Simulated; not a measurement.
# Calculated records

### Structural relaxation of R-3 (COD entry) BaTiB2O6, displaced supercell (120 atoms)

The cell holds 120 atoms: 12 Ba, 12 Ti, 24 B and 72 O. Its edges and angles: a = 10.041 Å, b = 10.085 Å, c = 16.384 Å, α = 90.0°, β = 90.0°, γ = 120.4°. It derives from BaTiB2O6 (R-3, COD entry), repeated 2×2×1. R-3 (COD entry) BaTiB2O6 (cell 5.021, 5.021, 16.38, 90, 90, 120), 2 x 2 x 1 conventional cells, xy shear strain -1 %; every coordinate displaced by a Gaussian of 0.03 A; then relaxed.

- method: Kohn-Sham DFT, PBE, PAW (set soft_2), plane waves
- program: unnamed code
- settings of one run: cutoff 420 eV, 1×1×1 k-mesh, Fermi-Dirac occupations, smearing width 0.05 eV, threads 4, repeats 1×1×1
- cost: 5 runs, 4.3 min in all on 4 threads of Arm Neoverse V2, shared host (the runs of this entry)
- notes: One k-point samples the zone, so gaps and level spacings can miss the band edges. The levels lack spin–orbit coupling, which is large for the heavy elements here.
- energy change in the relaxation: -40.98 meV/atom
- r.m.s. displacement: 0.116 Å
- largest displacement: 0.209 Å
- free energy per atom: -1217.8797 eV/atom
- density: 4.218 g/cm³
- pressure: 4 GPa
- r.m.s. force component: 0.00777 eV/Å
- spacing of highest filled and lowest empty level: 2.604 eV
- wall time of the 4 DFT runs: 4.3 min

Relaxation lowers the energy by 41.0 meV/atom and moves atoms by 0.12 Å r.m.s.; the r.m.s. force component goes from 1.1 to 0.0078 eV/Å, the pressure goes from 7.0 to 4.0 GPa, and the gap from 2.21 to 2.60 eV. First to last step the energy falls by 4.918 eV; the largest move, 0.21 Å, is that of O104, with 2 other atoms within 2 % of it.

[Hosts, paths, dates, database ids (printed as entryN), source tags and the programs' standing remarks are cut or masked in the printed files.]
